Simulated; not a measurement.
**Ionisation potential and electron affinity of P (layers cut from the bulk crystal)**

Aim: where the band edges of P (layers cut from the bulk crystal) lie below the vacuum, level by level.

Calculated with an electronic-structure code; density functionals and G0W0, plane waves, PAW, Coulomb interaction cut off across the vacuum.

### Step 1. The starting structure

The cell holds 4 atoms: 4 P. Its edges and angles: a = 4.439 Å, b = 3.297 Å, c = 27.400 Å, α = 90.0°, β = 90.0°, γ = 90.0°. It derives from P. Vacuum lies along c.

The structure was relaxed with PBE-D3(BJ). The runs that relaxed it are not among those shown. The default PAW set here is soft_2. Its files were made with PBE. The Coulomb interaction is cut off across the vacuum.

### Step 2. PBE, 4×6×1 mesh

Levels along a band path, at the cheap level, show where the edges lie and whether the meshes to come will hold them.

This step: DFT, PBE, plane waves, PAW.

input.yaml reads:

```yaml
crystal:
  lattice:
    - [4.4390622987, 0.0, 0.0]
    - [0.0, 3.2970572555, 0.0]
    - [0.0, 0.0, 27.4]
  atoms:
    - { symbol: P, position: [0.4175124655, 0.3983795, 0.4612794121] }
    - { symbol: P, position: [0.0824875345, 0.8983795, 0.4612794121] }
    - { symbol: P, position: [0.9175124655, 0.8983795, 0.5387205879] }
    - { symbol: P, position: [0.5824875345, 0.3983795, 0.5387205879] }
  periodic: [true, true, false]
kpoints:
  mp_grid: { grid: [4, 6, 1] }
  band_path:
    path: [[0, 0, 0], [0.5, 0, 0], [0.5, 0.5, 0], [0, 0.5, 0], [0, 0, 0]]
    npoints: 10
hamiltonian:
  xc: pbe
scf:
  occupations: { method: fermi_dirac, width: 0.02 }
  n_extra_bands: 5
output:
  eigenvalues: true
  write_density: true
  write_potential: true
  elf: true
  volumetric_format: npy
```

Launch:

```bash
dft run input.yaml --threads 2 --pin off --max-ram 92160MiB --backend cuda --events-out ev --progress --plain --runs-dir out --devices 1 --max-vram 13GiB  # rebuilt from the run's record
```

Numbers of over 12 decimals in the logs are rounded to 6 here.

The log of the run:

```text
scf.n_extra_bands = 5 over 10 filled bands (N_el = 20.0): the run solves 15 bands
GPUs: using 1 of 1 available (devices: 1).
Engine: dft, x86_64-unknown-linux-gnu
Pseudopotentials: kind: paw
Pseudopotential: P, paw, valence charge 5, recommended cutoff 420 eV (normal), P.paw
Functional definition: PBE
  parameter kappa = 0.804
  parameter beta = 0.066725
  exchange = pbe_x(kappa = kappa, mu = beta*pi^2/3)
  correlation = pbe_c(beta = beta)
device memory: the entry about to start is reckoned to put 1.8 GiB on a device that reports 61.8 GiB free (of which the cap on the GPU budget leaves the run 13.0 GiB)
GPU FFT provider: cuFFT
GPU libraries: cuBLAS 13.8.2, cuFFT 12.4.0, cuSOLVER 12.3.4
Crystal: 4 atoms, lattice volume = 401.022 Å³
Basis set: ecut = 420 eV, 7891 PW (Γ)
Bands: 15, of which v1, the nominal top of the filled ones, is band 10 counted from 1 (9 counted from 0)
Symmetry: 8 space group operations
Space group: Pmna (ITA 53), of the structure as read, at distance tolerance 7.4e-5 Å
k-points: 12 of 24
Non-local potential: P, projectors of the file, l = 0: 2, l = 1: 2, l = 2: 2
PAW form: soft (Blöchl's): semilocal exchange-correlation on the pseudo side does not see the compensation charge
PAW one-centre angular grid: P, 110 points (default); XC on 64 Gauss nodes
Initial density: superposition of atomic densities (neutral atoms: chi_scale 0, normalization atom), corrected by the library's trained network
Initial wavefunctions: pseudopotential atomic-orbital guess
GPU buffer pool allocated for 138240 grid points (all kernels)
GPU transforms: local potential and band sums: pruned to the plane-wave sphere, on 30×24×192
Functional: x = pbe(κ = 0.804, μ = 0.219515), c = pbe(β = 0.066725)
SCF iter   1: F=—  HF=-3022.614362 eV  |F-HF|=—  |Δ(HF+E_count)|=         —  Δρ=1.20e-3  dr2=7.73e-3  ethr=1.77e-3  ⟨swp⟩=14.0  Hψ=1981  notcnv=0
preconditioner: auto → Resta (q_TF=auto, 1.655 Å⁻¹)  ε∞=1.8  [insulator: Δε(μ)=0.733 eV  Ē_g=9.225 eV  σ=0.020 eV  W_gap=1.00  n_scr=28 (ndim 8)  ℏωp=8.3 eV  f_vac=0.756  D(μ)=0.00/eV (n_scr^D=0)  ε∞_Penn≈1.8  vacuum switching on, ρ_ref=6.2e-3 e/Å³]
SCF iter   2: F=—  HF=-3022.613556 eV  |F-HF|=—  |Δ(HF+E_count)|=   8.06e-4  Δρ=4.94e-4  dr2=7.30e-4  ethr=3.86e-5  ⟨swp⟩=4.0  Hψ=624  notcnv=0
SCF iter   3: F=—  HF=-3022.613612 eV  |F-HF|=—  |Δ(HF+E_count)|=   5.64e-5  Δρ=2.33e-4  dr2=1.31e-4  ethr=3.65e-6  ⟨swp⟩=2.9  Hψ=360  notcnv=0
SCF iter   4: F=—  HF=-3022.613689 eV  |F-HF|=—  |Δ(HF+E_count)|=   7.70e-5  Δρ=4.82e-5  dr2=8.26e-6  ethr=6.53e-7  ⟨swp⟩=2.8  Hψ=366  notcnv=0
SCF iter   5: F=—  HF=-3022.613717 eV  |F-HF|=—  |Δ(HF+E_count)|=   2.80e-5  Δρ=1.04e-5  dr2=2.96e-7  ethr=4.13e-8  ⟨swp⟩=3.1  Hψ=386  notcnv=0
SCF iter   6: F=-3022.613717 eV  HF=-3022.613717 eV  |F-HF|=1.00e-8  |Δ(HF+E_count)|=   3.13e-7  Δρ=1.48e-6  dr2=1.52e-8  ethr=5.00e-10  ⟨swp⟩=7.2  Hψ=944  notcnv=0
SCF 1 converged in 6 iterations: F = -3022.613717 eV  dr2 = 1.52e-8
[...]
device memory: the entry about to start is reckoned to put 3.1 GiB on a device that reports 57.8 GiB free (of which the cap on the GPU budget leaves the run 13.0 GiB)
NSCF: frozen V_eff on 41 k-points, pencils in batches of 32, up to order 68
WARN: The output density's exchange-correlation potential varies sharply where the density is thin. Do not read a vacuum level from v_tot or v_xc, or from such a field of the output density. On a cell that repeats whose density bears no net charge and no dipole along the vacuum's axis use v_es (v_loc + v_h of the components); under efield.dipole_correction with no amplitude use v_es + v_field, which holds any externa [...]
SCF converged after 6 iterations
Free energy (F): -3022.613717 eV
Harris-Foulkes:  -3022.613717 eV  (|F-HF|=1.00e-8)
Internal energy: -3022.613717 eV  (E = F + TS)
E sigma→0 (E₀):  -3022.613717 eV
Fermi energy:    -4.542745 eV
--- Per-component energies (eV) ---
  E_band       = -222.447700
  E_kinetic    = 280.171460
  E_local      = -13766.537606  (includes V_loc(G=0)·N_el)
  E_nonlocal   = 135.764520
  E_hartree    = 6699.928145
  E_xc         = -244.903425
  E_vxc        = -241.557142  (∫ρ·V_xc dr)
  E_paw        = -2277.353005  (= ΣΔE_a)
  E_vpaw       = -30.140847  (= ΣTr[D̂ρ^β])
  E_aug_tail   = 0.000013  (compensation charges beyond the density's cutoff)
  E_ewald      = 6150.316180
  E_smearing   = -0.000000  (= −TS)
  E_closure    = -0.000000  (closes the sum)
  Σ components = -3022.613717   (vs F -3022.613717, Δ=0.00e0)
--- Band table (eV; the first three rows and the last of 12) ---
  k-point 0: bands = [... 6 lower, -8.3929, -6.7819, -6.6937, -4.9103, -4.1752, -3.3683, -2.2179, -1.4739, ... 1 higher]
  k-point 1: bands = [... 6 lower, -9.3176, -7.7697, -6.6430, -5.0575, -3.8578, -2.8779, -1.0945 (-1.0945°), -0.7369, ... 1 higher]
  k-point 2: bands = [... 6 lower, -8.5110, -7.7091, -6.7835, -5.8922, -3.9358, -3.0046, -2.7301, -2.2375, ... 1 higher]
  k-point 11: bands = [... 6 lower, -9.7737, -9.7737, -6.2132, -6.2132, -2.5123, -2.5123, -0.6680, -0.6680, ... 1 higher]
  ° read free of the cell's end (the report's vacuum.weakly_bound_levels)
```

Wall time 3.4 s (1 × NVIDIA H100 80GB HBM3 (shared by 6 runs) with 2 threads of AMD EPYC 7R13 (Zen 3), shared host); peak memory 1 GiB; 3.1 s of CPU time.

This step gave:

| Property | Result |
| --- | --- |
| filled bands | 10 |
| gap | 0.7338 eV |
| valence top at | k = (0.000, 0.050, 0.000) |
| conduction bottom at | Γ |
| least direct gap | 0.7351 eV |
| cell height | 27.4 Å |
| thickness between outer atoms | 2.122 Å |
| ionisation potential (top face) | 4.909 eV |
| electron affinity (top face) | 4.175 eV |

The gap is indirect, with the least direct gap 0.001 eV higher.

Planar mean of the electrostatic potential energy against height above the sheet's middle:

| height above the sheet's middle (Å) | planar mean of the electrostatic potential energy (eV) |
| --- | --- |
| -7.99 | 0 |
| -7.56 | 0 |
| -7.14 | 0 |
| -6.71 | -2.7e-5 |
| -6.28 | 0 |
| -5.85 | -7.1e-5 |
| -5.42 | -1.1e-4 |
| -4.99 | -5.1e-4 |
| -4.57 | -0.00161 |
| -4.14 | -0.00592 |
| -3.71 | -0.0209 |
| -3.28 | -0.0759 |
| -2.85 | -0.276 |
| -2.43 | -1.01 |
| -2.00 | -3.61 |
| -1.57 | -12.1 |
| -1.14 | -20.1 |
| -0.71 | -16.8 |
| -0.29 | -7.24 |
| 0.29 | -7.24 |
| 0.71 | -16.8 |
| 1.14 | -20.1 |
| 1.57 | -12.1 |
| 2.00 | -3.61 |
| 2.43 | -1.01 |
| 2.85 | -0.276 |
| 3.28 | -0.0759 |
| 3.71 | -0.0209 |
| 4.14 | -0.00592 |
| 4.57 | -0.00161 |
| 4.99 | -5.1e-4 |
| 5.42 | -1.1e-4 |
| 5.85 | -7.1e-5 |
| 6.28 | 0 |
| 6.71 | -2.7e-5 |
| 7.14 | 0 |
| 7.56 | 0 |
| 7.99 | 0 |

### Step 3. r2SCAN, 6×8×1 mesh

r2SCAN sits between gradient functionals and hybrids in what it does to gaps, at little more than semilocal cost.

This step: DFT, r2SCAN, plane waves, PAW.

input.yaml, the sections that differ from step 2:

```yaml
kpoints:
  mp_grid: { grid: [6, 8, 1] }
  band_path:
    path:
      - [0.0, 0.0, 0.0]
      - [0.5, 0.0, 0.0]
      - [0.5, 0.5, 0.0]
      - [0.0, 0.5, 0.0]
      - [0.0, 0.05, 0.0]
    npoints: 1
hamiltonian:
  xc: r2scan
scf:
  occupations: { method: fixed }
  n_extra_bands: 5
# crystal, output: as in step 2
```

The log of the run:

```text
[...]
GPUs: using 1 of 1 available (devices: 1).
[...]
GPU FFT provider: cuFFT
GPU libraries: cuBLAS 13.8.2, cuFFT 12.4.0, cuSOLVER 12.3.4
Crystal: 4 atoms, lattice volume = 401.022 Å³
Basis set: ecut = 500 eV, 10067 PW (Γ), exchange–correlation on 144×100×800 points (64 copies of the dense FFT grid, shifted against one another)
Bands: 15, of which v1, the nominal top of the filled ones, is band 10 counted from 1 (9 counted from 0)
Symmetry: 8 space group operations
[...]
k-points: 20 of 48
[...]
GPU buffer pool allocated for 180000 grid points (all kernels)
[...]
SCF iter   1: F=—  HF=-3036.456877 eV  |F-HF|=—  |Δ(HF+E_count)|=         —  Δρ=2.30e-3  dr2=2.90e-2  dr2_τ=3.26e-2  ethr=1.77e-3  ⟨swp⟩=7.0  Hψ=2126  notcnv=0  defer=59
[...]
SCF iter   6: F=-3036.485593 eV  HF=-3036.485593 eV  |F-HF|=2.31e-8  |Δ(HF+E_count)|=   1.29e-6  Δρ=1.48e-6  dr2=1.27e-8  dr2_τ=3.31e-10  ethr=5.00e-10  ⟨swp⟩=16.9  Hψ=2422  notcnv=0
SCF 1 converged in 6 iterations: F = -3036.485593 eV  dr2 = 1.27e-8
[...]
NSCF: frozen V_eff on 5 k-points
[...]
SCF converged after 6 iterations
Free energy (F): -3036.485593 eV
[...]
Internal energy: -3036.485593 eV  (E = F + TS)
E sigma→0 (E₀):  -3036.485593 eV
Fermi energy:    -5.087805 eV
[...]
--- Band table (eV; the first three rows and the last of 20) ---
  k-point 0: bands = [... 6 lower, -8.7725, -7.0260, -6.9817, -5.0878, -4.1852, -3.2681, -2.0916, -1.4374, ... 1 higher]
  k-point 1: bands = [... 6 lower, -9.6501, -7.8309, -6.9429, -5.1489, -3.9968, -2.3559, -1.8126, -0.8368, ... 1 higher]
  k-point 2: bands = [... 6 lower, -9.3182, -8.2043, -6.8702, -5.5790, -3.6173, -3.4454, -1.5212, -1.1701, ... 1 higher]
  k-point 19: bands = [... 6 lower, -10.1198, -10.1198, -6.4647, -6.4647, -2.4389, -2.4389, -0.5443, -0.5443, ... 1 higher]
```

Run time: 6.3 s. Hardware: 1 × NVIDIA H100 80GB HBM3 (shared by 6 runs) with 2 threads; peak memory 1.5 GiB.

This step gave:

```
gap                             : 0.9024 eV
valence top at                  : k = (0.000, 0.050, 0.000)
conduction bottom at            : Γ
least direct gap                : 0.9026 eV
cell height                     : 27.40 Å
thickness between outer atoms   : 2.122 Å
ionisation potential (top face) : 5.088 eV
electron affinity (top face)    : 4.185 eV
```

The gap stands +0.17 eV against PBE.

### Step 4. HSE06, 4×6×1 mesh

HSE06 mixes in a quarter of exact exchange at short range. Exchange couples all pairs of k points, which makes a full band path dear, so levels are read on the mesh and at chosen points.

This step: DFT, HSE06, plane waves, PAW.

input.yaml: that of step 3 with these lines changed.

```diff
@@ -12,3 +12,3 @@
 kpoints:
-  mp_grid: { grid: [6, 8, 1] }
+  mp_grid: { grid: [4, 6, 1] }
   band_path:
@@ -22,3 +22,3 @@
 hamiltonian:
-  xc: r2scan
+  xc: hse06
 scf:
@@ -26,7 +26,4 @@
   n_extra_bands: 5
+  convergence: { dr2_threshold: 1.0e-10 }
 output:
   eigenvalues: true
-  write_density: true
-  write_potential: true
-  elf: true
-  volumetric_format: npy
```

The log of the run:

```text
[...]
GPUs: using 1 of 1 available (devices: 1).
[...]
davidson cushion auto → on  (no smearing: the cushion is to keep the highest requested band from converging to the state above it; pin scf.eigensolver.cushion to override)
[...]
GPU FFT provider: cuFFT
GPU libraries: cuBLAS 13.8.2, cuFFT 12.4.0, cuSOLVER 12.3.4
Crystal: 4 atoms, lattice volume = 401.022 Å³
Basis set: ecut = 420 eV, 7891 PW (Γ)
[...]
k-point 0: bands = [... 6 lower, -9.1390, -7.3960, -7.2748, -5.3502, -3.9406, -3.0653, -1.7493, -0.9400, ... 1 higher]
  k-point 1: bands = [... 6 lower, -10.2247, -8.4508, -7.2553, -5.5153, -3.5929, -2.5293, -0.6085, -0.1696, ... 1 higher]
  k-point 2: bands = [... 6 lower, -9.3171, -8.4296, -7.4097, -6.4132, -3.7138, -2.6436, -2.3937, -1.8704, ... 1 higher]
  k-point 11: bands = [... 6 lower, -10.7095, -10.7095, -6.8031, -6.8031, -2.1566, -2.1566, -0.1178, -0.1178, ... 1 higher]
  the weakly bound empty levels are not read free of the cell's end (exact_exchange)
[key lines of the parts left out:]
Free energy (F): -3024.401616 eV
Fermi energy:    -5.350161 eV
```

The job ended after 17 s (1 × NVIDIA H100 80GB HBM3 (shared by 6 runs) with 2 threads; peak memory 1.8 GiB).

This step gave:

* gap: 1.410 eV
* valence top at: Γ
* conduction bottom at: Γ
* least direct gap: 1.410 eV
* ionisation potential (top face): 5.350 eV
* electron affinity (top face): 3.941 eV

The gap stands +0.68 eV against PBE.

### Step 5. PBE0, 4×6×1 mesh

PBE0 differs from HSE06 by long-range exchange, so the pair shows what that tail is worth.

This step: DFT, PBE0, plane waves, PAW.

input.yaml: that of step 4 with these lines changed.

```diff
@@ -22,3 +22,3 @@
 hamiltonian:
-  xc: hse06
+  xc: pbe0
 scf:
@@ -26,3 +26,2 @@
   n_extra_bands: 5
-  convergence: { dr2_threshold: 1.0e-10 }
 output:
```

The log of the run:

```text
[...]
GPUs: using 1 of 1 available (devices: 1).
[...]
GPU FFT provider: cuFFT
GPU libraries: cuBLAS 13.8.2, cuFFT 12.4.0, cuSOLVER 12.3.4
Crystal: 4 atoms, lattice volume = 401.022 Å³
Basis set: ecut = 420 eV, 7891 PW (Γ)
Bands: 15, of which v1, the nominal top of the filled ones, is band 10 counted from 1 (9 counted from 0)
Symmetry: 8 space group operations
[...]
k-points: 12 of 24
[...]
k-point 0: bands = [... 6 lower, -9.5189, -7.7894, -7.6322, -5.6980, -3.6015, -2.7190, -1.3954, -0.5648, ... 1 higher]
  k-point 1: bands = [... 6 lower, -10.6470, -8.8261, -7.6342, -5.8658, -3.2481, -2.1814, -0.2375, 0.2042, ... 1 higher]
  k-point 2: bands = [... 6 lower, -9.7157, -8.8035, -7.7850, -6.7819, -3.3807, -2.2843, -2.0407, -1.5054, ... 1 higher]
  k-point 11: bands = [... 6 lower, -11.1327, -11.1327, -7.1768, -7.1768, -1.8030, -1.8030, 0.2669, 0.2669, ... 1 higher]
  the weakly bound empty levels are not read free of the cell's end (exact_exchange)
[key lines of the parts left out:]
Free energy (F): -3025.117304 eV
Fermi energy:    -5.697992 eV
```

Elapsed: 32 s, on 1 × NVIDIA H100 80GB HBM3 (shared by 6 runs) with 2 threads; peak memory 1.8 GiB; 15 s of CPU time.

Numbers from this step:

| Item | Value |
| --- | --- |
| gap | 2.096 eV |
| valence top at | Γ |
| conduction bottom at | Γ |
| least direct gap | 2.096 eV |
| ionisation potential (top face) | 5.698 eV |
| electron affinity (top face) | 3.602 eV |

The gap stands +1.36 eV against PBE.

### Step 6. G0W0@PBE, 117 bands, 6×8×1 mesh

G0W0 replaces the xc potential by the self-energy, built once from these orbitals. Only a window of levels is corrected, while the sums run over the empty bands that the input names.

This step: G0W0 on PBE, plane waves, PAW.

input.yaml: that of step 5 with these lines changed.

```diff
@@ -12,17 +12,12 @@
 kpoints:
-  mp_grid: { grid: [4, 6, 1] }
-  band_path:
-    path:
-      - [0.0, 0.0, 0.0]
-      - [0.5, 0.0, 0.0]
-      - [0.5, 0.5, 0.0]
-      - [0.0, 0.5, 0.0]
-      - [0.0, 0.05, 0.0]
-    npoints: 1
+  mp_grid: { grid: [6, 8, 1] }
 hamiltonian:
-  xc: pbe0
+  xc: pbe
 scf:
   occupations: { method: fixed }
-  n_extra_bands: 5
-output:
-  eigenvalues: true
+gw:
+  n_empty_bands: 107
+  ecut_chi: 24.0
+  qp_bands: [v2, c2]
+  qp_kpoints: band_edges
+  screening: { model: contour_deformation }
```

The log of the run:

```text
GPUs: using 1 of 1 available (devices: 1).
[...]
GPU FFT provider: cuFFT
GPU libraries: cuBLAS 13.8.2, cuFFT 12.4.0, cuSOLVER 12.3.4
Crystal: 4 atoms, lattice volume = 401.022 Å³
Basis set: ecut = 420 eV, 7891 PW (Γ)
Bands: 14, of which v1, the nominal top of the filled ones, is band 10 counted from 1 (9 counted from 0)
Symmetry: 8 space group operations
[...]
k-points: 20 of 48
[...]
16    12     -2.2032    -8.7587    -3.5224   -13.6201  0.6931    -1.0919    -0.8642  root ?
    19     9     -6.2211   -15.4961     2.2280   -13.2469  0.6822    -6.2423    -6.2423  root
    19    10     -6.2211   -15.4961     2.2280   -13.2469  0.6822    -6.2423    -6.2423  root
    19    11     -2.5188    -7.4340    -3.5896   -11.8589  0.7001    -1.5934    -1.6835  root ?
    19    12     -2.5188    -7.4340    -3.5896   -11.8589  0.7001    -1.5934    -1.6835  root ?
[key lines of the parts left out:]
SCF converged after 6 iterations
Free energy (F): -3022.630098 eV
Fermi energy:    -4.918360 eV
```

Run time: 23 s. Hardware: 1 × NVIDIA H100 80GB HBM3 (shared by 6 runs) with 2 threads; peak memory 1.5 GiB.

This step gave:

* bands summed: 117
* plane waves in the screening matrix: 117
* G0W0 gap on the mesh: 1.430 eV
* k of the valence top: 0, 0, 0
* k of the conduction bottom: 0, 0.125, 0
* starting gap on the mesh: 0.7369 eV
* least direct G0W0 gap on the computed points: 1.439 eV

The gap on the mesh goes from 0.74 eV to 1.43 eV, a correction of +0.69 eV, though a band edge has moved to another state. The program marks an edge row as in doubt.

(Part 1 of 2 ends here.)

[Paths, hosts, dates, memory and timing lines, banners, echoed tables and standing remarks are left out of the program output.]

[Logs are printed without paths, hosts, clocks, repeated set-up lines and the standing remarks that a program may print on its own settings, such as how far it seeks lower states.]

[Runs of the session that timed out or met a known fault of the program may be left out.]

[Cells called generated may have been cut or substituted from an entry of the Crystallography Open Database or the Materials Project.]

[Hosts, paths, dates, database ids (printed as entryN), source tags and the programs' standing remarks are cut or masked in the printed files.]
